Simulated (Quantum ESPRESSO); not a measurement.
# CuCl (Nantokite): zone-centre phonons, part 2 of 2

Which modes does CuCl (Nantokite) have at the zone centre?

Quantum ESPRESSO 7.5; DFT LDA, scalar-relativistic, plane waves, PseudoDojo norm-conserving pseudopotentials.

So far. Step 2 (A first look): A gap of 0.39 eV opens on this mesh, so the crystal is taken as an insulator; the start stands at -6.3 GPa. Step 4 (Ground state): The cell stands at -0.014 GPa, close enough for phonons. The relaxed cell has a = 5.207 Å (conventional setting).

The database entry behind the starting cell differs from later determinations by our own check (0.1 to 0.3 % short, probably kX units), so it need not match the best structure at ambient conditions.

In doubt: a PseudoDojo file used here is known to give poor structures and forces, which bears on pressures, cells, forces and phonons.

## 5. Linear response at Γ

At q = 0 one unit cell holds all displacements; symmetry groups them into irreducible representations that are solved one by one. The response to a field gives ε∞ and the Born charges, which polar modes need.

File ph.in:

```
phonons
&INPUTPH
  prefix = 'x'
  outdir = './tmp'
  fildyn = 'g.dyn'
  tr2_ph = 1.0d-18
  epsil  = .true.
/
0.000000000000 0.000000000000 0.000000000000
```

Run with:

```console
$ OMP_NUM_THREADS=1 mpirun -n 4 ph.x -nk 4 -in ph.in > ph.out
```

The log of the run:

```text
[banners, grids, parts of the stress and lines that vanish by symmetry left out]
[banner, memory and clock lines left out]
Program PHONON v.7.5

     ./tmp/x.save/

     IMPORTANT: XC functional enforced from input :
     Exchange-correlation= PW
                           (   1   4   0   0   0   0   0)
     Any further DFT definition will be discarded
     Please, verify this is what you really want

     G-vector sticks info

     Reading collected, re-writing distributed wavefunctions in ./tmp/

     Number and degeneracy of irreps per q-point
       N         xq(1)         xq(2)         xq(3)   N irreps
       1   0.000000000   0.000000000   0.000000000       2
        3   3

     Calculation of q =    0.0000000   0.0000000   0.0000000

     phonons

     bravais-lattice index     =            0
     lattice parameter (alat)  =       6.9582  a.u.
     unit-cell volume          =     238.2225 (a.u.)^3
     number of atoms/cell      =            2
     number of atomic types    =            2
     kinetic-energy cut-off    =      92.0000  Ry
     charge density cut-off    =     368.0000  Ry
     convergence threshold     =      1.0E-18
     beta                      =       0.7000
     number of iterations used =            4
     Exchange-correlation= PW
                           (   1   4   0   0   0   0   0)

     celldm(1)=    6.95824  celldm(2)=    0.00000  celldm(3)=    0.00000
     celldm(4)=    0.00000  celldm(5)=    0.00000  celldm(6)=    0.00000

     crystal axes: (cart. coord. in units of alat)
               a(1) = (  0.0000  0.7071  0.7071 )
               a(2) = (  0.7071  0.0000  0.7071 )
               a(3) = (  0.7071  0.7071  0.0000 )

     reciprocal axes: (cart. coord. in units 2 pi/alat)
               b(1) = ( -0.7071  0.7071  0.7071 )
               b(2) = (  0.7071 -0.7071  0.7071 )
               b(3) = (  0.7071  0.7071 -0.7071 )

     Atoms inside the unit cell:

     Cartesian axes

     site n.  atom      mass           positions (alat units)
        1  Cu     63.5460   tau(    1) = (    0.00000    0.00000    0.00000  )
        2  Cl     35.4500   tau(    2) = (    0.35355    0.35355    0.35355  )

     Computing dynamical matrix for
                    q = (   0.0000000   0.0000000   0.0000000 )

     25 Sym.Ops. (with q -> -q+G )

     G cutoff =  451.3221  (  28475 G-vectors)     FFT grid: ( 45, 45, 45)
     number of k points=    47
                       cart. coord. in units 2pi/alat
        k(    1) = (   0.0000000   0.0000000   0.0000000), wk =   0.0020000
        k(    2) = (   0.0707107   0.0707107  -0.0707107), wk =   0.0160000
        k(    3) = (   0.1414214   0.1414214  -0.1414214), wk =   0.0160000
        [... further k-points left out ...]

     PseudoPot. # 1 for Cu read from file:
     ./pseudo/Cu.upf
     Pseudo is Norm-conserving + core correction, Zval = 19.0
     Using radial grid of 1456 points,  6 beta functions with:
                l(1) =   0
                l(2) =   0
                l(3) =   1
                l(4) =   1
                l(5) =   2
                l(6) =   2

     PseudoPot. # 2 for Cl read from file:
     ./pseudo/Cl.upf
     Pseudo is Norm-conserving + core correction, Zval =  7.0
     Using radial grid of 1016 points,  6 beta functions with:
                l(1) =   0
                l(2) =   0
                l(3) =   1
                l(4) =   1
                l(5) =   2
                l(6) =   2

     Mode symmetry, T_d (-43m)  point group:

     Electric field:
     Dielectric constant
     Born effective charges as d Force / d E

     Atomic displacements:
     There are    2 irreducible representations

     Representation     1      3 modes -  To be done

     Representation     2      3 modes -  To be done

     Alpha used in Ewald sum =   2.8000

     Electric Fields Calculation

      iter #   1   av.it.:  10.9
      thresh= 1.000E-02 alpha_mix =  0.700 |ddv_scf|^2 =  9.340E-08

      iter #   2   av.it.:  20.0
      thresh= 3.056E-05 alpha_mix =  0.700 |ddv_scf|^2 =  8.420E-09

      iter #   3   av.it.:  19.3
      thresh= 9.176E-06 alpha_mix =  0.700 |ddv_scf|^2 =  1.317E-10

      iter #   4   av.it.:  19.6
      thresh= 1.148E-06 alpha_mix =  0.700 |ddv_scf|^2 =  3.917E-12

      iter #   5   av.it.:  19.8
      thresh= 1.979E-07 alpha_mix =  0.700 |ddv_scf|^2 =  9.950E-14

      iter #   6   av.it.:  19.4
      thresh= 3.154E-08 alpha_mix =  0.700 |ddv_scf|^2 =  1.595E-15

      iter #   7   av.it.:  19.5
      thresh= 3.994E-09 alpha_mix =  0.700 |ddv_scf|^2 =  5.848E-18

      iter #   8   av.it.:  20.7
      thresh= 2.418E-10 alpha_mix =  0.700 |ddv_scf|^2 =  9.830E-20

     End of electric fields calculation

          Dielectric constant in cartesian axis

          (       6.089464096      -0.000000000       0.000000000 )
          (       0.000000000       6.089464096      -0.000000000 )
          (      -0.000000000       0.000000000       6.089464096 )

          Effective charges (d Force / dE) in cartesian axis without acoustic sum rule applied (asr)

           atom    1  Cu    Mean Z*:        1.04104
      Ex  (        1.04104        0.00000        0.00000 )
      Ey  (        0.00000        1.04104        0.00000 )
      Ez  (        0.00000        0.00000        1.04104 )
           atom    2  Cl    Mean Z*:       -1.04475
      Ex  (       -1.04475        0.00000        0.00000 )
      Ey  (        0.00000       -1.04475       -0.00000 )
      Ez  (       -0.00000       -0.00000       -1.04475 )

          Effective charges Sum: Mean:       -0.00371
             -0.00371        0.00000        0.00000
              0.00000       -0.00371        0.00000
              0.00000        0.00000       -0.00371

          Effective charges (d Force / dE) in cartesian axis with asr applied:
           atom    1  Cu    Mean Z*:        1.04289
      E*x (        1.04289        0.00000        0.00000 )
      E*y (        0.00000        1.04289        0.00000 )
      E*z (        0.00000        0.00000        1.04289 )
           atom    2  Cl    Mean Z*:       -1.04289
      E*x (       -1.04289       -0.00000       -0.00000 )
      E*y (       -0.00000       -1.04289       -0.00000 )
      E*z (       -0.00000       -0.00000       -1.04289 )

     Representation #   1 modes #   1   2   3

     Self-consistent Calculation

      iter #   1   av.it.:  10.4
      thresh= 1.000E-02 alpha_mix =  0.700 |ddv_scf|^2 =  2.283E-07

      iter #   2   av.it.:  20.1
      thresh= 4.778E-05 alpha_mix =  0.700 |ddv_scf|^2 =  2.700E-08

      iter #   3   av.it.:  19.8
      thresh= 1.643E-05 alpha_mix =  0.700 |ddv_scf|^2 =  2.914E-10

      iter #   4   av.it.:  19.5
      thresh= 1.707E-06 alpha_mix =  0.700 |ddv_scf|^2 =  1.204E-12

      iter #   5   av.it.:  20.3
      thresh= 1.097E-07 alpha_mix =  0.700 |ddv_scf|^2 =  6.975E-15

      iter #   6   av.it.:  20.3
      thresh= 8.351E-09 alpha_mix =  0.700 |ddv_scf|^2 =  4.489E-17

[...]
End of self-consistent calculation

     Convergence has been achieved

     Representation #   2 modes #   4   5   6

     Self-consistent Calculation

[...]
iter #   3   av.it.:  20.4
      thresh= 8.069E-05 alpha_mix =  0.700 |ddv_scf|^2 =  3.276E-09

      iter #   4   av.it.:  20.6
      thresh= 5.723E-06 alpha_mix =  0.700 |ddv_scf|^2 =  2.575E-10

      iter #   5   av.it.:  20.6
      thresh= 1.605E-06 alpha_mix =  0.700 |ddv_scf|^2 =  1.522E-12

      iter #   6   av.it.:  21.2
      thresh= 1.234E-07 alpha_mix =  0.700 |ddv_scf|^2 =  4.889E-15

      iter #   7   av.it.:  20.9
      thresh= 6.992E-09 alpha_mix =  0.700 |ddv_scf|^2 =  1.133E-16

      iter #   8   av.it.:  20.6
      thresh= 1.064E-09 alpha_mix =  0.700 |ddv_scf|^2 =  1.901E-18

      iter #   9   av.it.:  20.6
      thresh= 1.379E-10 alpha_mix =  0.700 |ddv_scf|^2 =  1.482E-20

     End of self-consistent calculation

     Convergence has been achieved

     Number of q in the star =    1
     List of q in the star:
          1   0.000000000   0.000000000   0.000000000

          Dielectric constant in cartesian axis

          (       6.089464096      -0.000000000       0.000000000 )
          (       0.000000000       6.089464096      -0.000000000 )
          (      -0.000000000       0.000000000       6.089464096 )

          Effective charges (d Force / dE) in cartesian axis without acoustic sum rule applied (asr)

           atom    1  Cu    Mean Z*:        1.04104
      Ex  (        1.04104        0.00000        0.00000 )
      Ey  (        0.00000        1.04104        0.00000 )
      Ez  (        0.00000        0.00000        1.04104 )
           atom    2  Cl    Mean Z*:       -1.04475
      Ex  (       -1.04475        0.00000        0.00000 )
      Ey  (        0.00000       -1.04475       -0.00000 )
      Ez  (       -0.00000       -0.00000       -1.04475 )

          Effective charges Sum: Mean:       -0.00371
             -0.00371        0.00000        0.00000
              0.00000       -0.00371        0.00000
              0.00000        0.00000       -0.00371

          Effective charges (d Force / dE) in cartesian axis with asr applied:
           atom    1  Cu    Mean Z*:        1.04289
      E*x (        1.04289        0.00000        0.00000 )
      E*y (        0.00000        1.04289        0.00000 )
      E*z (        0.00000        0.00000        1.04289 )
           atom    2  Cl    Mean Z*:       -1.04289
      E*x (       -1.04289       -0.00000       -0.00000 )
      E*y (       -0.00000       -1.04289       -0.00000 )
      E*z (       -0.00000       -0.00000       -1.04289 )

     Diagonalizing the dynamical matrix

     q = (    0.000000000   0.000000000   0.000000000 )

 **************************************************************************
     freq (    1) =       0.058052 [THz] =       1.936421 [cm-1]
     freq (    2) =       0.058052 [THz] =       1.936421 [cm-1]
     freq (    3) =       0.058052 [THz] =       1.936421 [cm-1]
     freq (    4) =       5.736835 [THz] =     191.360209 [cm-1]
     freq (    5) =       5.736835 [THz] =     191.360209 [cm-1]
     freq (    6) =       5.736835 [THz] =     191.360209 [cm-1]
 **************************************************************************

     Mode symmetry, T_d (-43m)  point group:

     freq (   1-   3) =          1.9  [cm-1]   --> T_2  G_15 P_4   I+R
     freq (   4-   6) =        191.4  [cm-1]   --> T_2  G_15 P_4   I+R
```

The job ended after 4.3 min (4 MPI ranks of Intel Xeon 6975P-C (Granite Rapids), shared host).

Read from the output:

* miss of the charge sum rule: 0.003710 e
* largest acoustic frequency at the zone centre before the sum rule: 1.94 cm⁻¹
* highest optical zone-centre mode (no LO-TO term): 191.4 cm⁻¹
* lowest optical zone-centre mode: 191.4 cm⁻¹
* mean high-frequency dielectric constant: 6.090
* largest Born charge in size (third of the trace): 1.045 e

Born charge (rows field, columns displacement), before the sum rule (e), principal values of the symmetric part by kind of site:

```tsv
atom	atoms with these values	low	middle	high	mean
Cu1	1	1.04	1.04	1.04	1.04
Cl2	1	-1.04	-1.04	-1.04	-1.04
```

In full for Cu1:

```
1.04 0.00 0.00
0.00 1.04 0.00
0.00 0.00 1.04
```

High-frequency dielectric tensor:

```
6.09 0.00 0.00
0.00 6.09 0.00
0.00 0.00 6.09
```

The acoustic modes at Γ come out as far as 1.9 cm⁻¹ from zero, where they should vanish, a small numerical error; the Born charges miss their sum rule by 0.0037 e, which is good.

## 6. Modes with the sum rule

A rigid shift of the crystal must cost nothing, but grids and finite bases break this; the acoustic sum rule is imposed before the matrix is diagonalised again. With Born charges the intensities follow, and the static dielectric tensor.

File dynmat.in:

```
&INPUT
  fildyn = 'g.dyn'
  asr    = 'simple'
  fileig = 'dynmat.eig'
  lperm  = .true.
/
```

Run with:

```console
$ dynmat.x -in dynmat.in > dynmat.out
```

The log of the run:

```text
[banner, memory and clock lines left out]
Program DYNMAT v.7.5

     Reading Dynamical Matrix from file g.dyn
     ...Force constants read
     ...epsilon and Z* read
     A direction for q was not specified:TO-LO splitting will be absent

     Polarizability (A^3 units)
     multiply by 0.370853 for Clausius-Mossotti correction
        14.297114    0.000000   -0.000000
        -0.000000   14.297114    0.000000
         0.000000   -0.000000   14.297114

     IR activities are in (D/A)^2/amu units

# mode   [cm-1]    [THz]      IR
    1     -0.00   -0.0000    0.0000
    2      0.00    0.0000    0.0000
    3      0.00    0.0000    0.0000
    4    191.36    5.7367    1.1027
    5    191.36    5.7367    1.1027
    6    191.36    5.7367    1.1027

Electronic dielectric permittivity tensor (relative, adimensional)
         6.089464    0.000000   -0.000000
        -0.000000    6.089464    0.000000
         0.000000   -0.000000    6.089464

 ... with zone-center polar mode contributions
         7.908897    0.000000    0.000000
         0.000000    7.908897    0.000000
         0.000000    0.000000    7.908897
```

Wall time 0.68 s (1 thread).

Read from the output:

```yaml
mean_static_dielectric_constant: 7.909
```

Unit eigenvectors of the mass-weighted matrix after the sum rule; no LO-TO term. The modes at Γ (shares of kinetic energy by element, %):

```tsv
mode	frequency (cm⁻¹)	symmetry	Cu %	Cl %
1	0.0	acoustic	64	36
2	0.0	acoustic	64	36
3	0.0	acoustic	64	36
4	191.4	T2	36	64
5	191.4	T2	36	64
6	191.4	T2	36	64
```

Displacements in mode 5 (191.4 cm⁻¹), the largest set to 1:
```
Cu1  0.00 -0.56  0.00
Cl2  0.00  1.00  0.00
```

Degenerate modes summed, no LO-TO term. Lines of the infrared spectrum (strongest = 100):

```tsv
position (cm⁻¹)	lines merged	label	IR intensity, relative
191	3	T2	100
```

Static dielectric tensor (ions relaxed, fixed cell):

```
7.91 0.00 0.00
0.00 7.91 0.00
0.00 0.00 7.91
```

The rule moves no optical mode by more than 0.1 cm⁻¹.

## 7. Modes along a direction of q (1 0 0)

A longitudinal polar mode sets up a macroscopic field that stiffens it; the term hangs on the direction from which q goes to zero.

File dynmat.in:

```
&INPUT
  fildyn = 'g.dyn'
  asr    = 'simple'
  fileig = 'dynmat.eig'
  q(1)   = 1.0
  q(2)   = 0.0
  q(3)   = 0.0
/
```

Run with:

```console
$ dynmat.x -in dynmat.in > dynmat.out
```

The log of the run:

```text
[banner, memory and clock lines left out]
Program DYNMAT v.7.5

     Reading Dynamical Matrix from file g.dyn
     ...Force constants read
     ...epsilon and Z* read

     Polarizability (A^3 units)
     multiply by 0.370853 for Clausius-Mossotti correction
        14.297114    0.000000   -0.000000
        -0.000000   14.297114    0.000000
         0.000000   -0.000000   14.297114

     IR activities are in (D/A)^2/amu units

# mode   [cm-1]    [THz]      IR
    1     -0.00   -0.0000    0.0000
    2      0.00    0.0000    0.0000
    3      0.00    0.0000    0.0000
    4    191.36    5.7367    1.1027
    5    191.36    5.7367    1.1027
    6    218.08    6.5378    1.1027
```

Run time: 0.67 s. Hardware: 1 thread.

Read from the output:

```
highest mode moved by the LO-TO term : 218.1 cm⁻¹
```

Zone-centre frequencies as printed; negative means imaginary. Modes:

```tsv
mode	frequency (cm⁻¹)
1	0
2	0
3	0
4	191.4
5	191.4
6	218.1
```

The field moves one mode, from 191 to 218 cm⁻¹; the others stay.

## 8. Results

```
space group after relaxation                                                            : F-43m
volume per atom                                                                         : 17.7 Å³
gap on the k-mesh                                                                       : 0.620 eV
highest optical zone-centre mode (no LO-TO term)                                        : 191.4 cm⁻¹
highest mode moved by the LO-TO term (probably not converged in the k mesh)             : 218.1 cm⁻¹
mean high-frequency dielectric constant (probably not converged in the k mesh)          : 6.09
largest Born charge in size (third of the trace) (probably not converged in the k mesh) : 1.04 e
mean static dielectric constant (probably not converged in the k mesh)                  : 7.91
imaginary optical modes at the zone centre (no q mesh in this session)                  : none
```

What this shows: At the LDA level the optical modes of CuCl (Nantokite) at the zone centre (no LO-TO term) lie at 191 cm⁻¹. Along the directions run, the highest mode that the macroscopic field moves lies at 218 cm⁻¹. Lattice motion raises the mean dielectric constant from 6.090 to 7.909. ε∞, the Born charges and what follows from them are probably not converged in the k mesh. The Lyddane-Sachs-Teller relation holds: (ωLO/ωTO)² is 1.30 and ε₀/ε∞ is 1.30. Left out of this account: PBE with PseudoDojo NC, since it is gradient-corrected and no frozen-mode check or second program bears its response out; PBEsol with PseudoDojo NC, since it is gradient-corrected and no frozen-mode check or second program bears its response out. What is said of the levels holds for those shown. These are harmonic frequencies at zero temperature: anharmonic shifts and linewidths and thermal expansion are left out. PseudoDojo's copper file is known to give flawed pressures and energies in pw.x.

[Host names and launcher messages were left out of these logs when they were recorded.]

[Logs are printed without paths, hosts, clocks, repeated set-up lines and the standing remarks that a program may print on its own settings, such as how far it seeks lower states.]

[Hosts, paths, dates, database ids (printed as entryN), source tags and the programs' standing remarks are cut or masked in the printed files.]
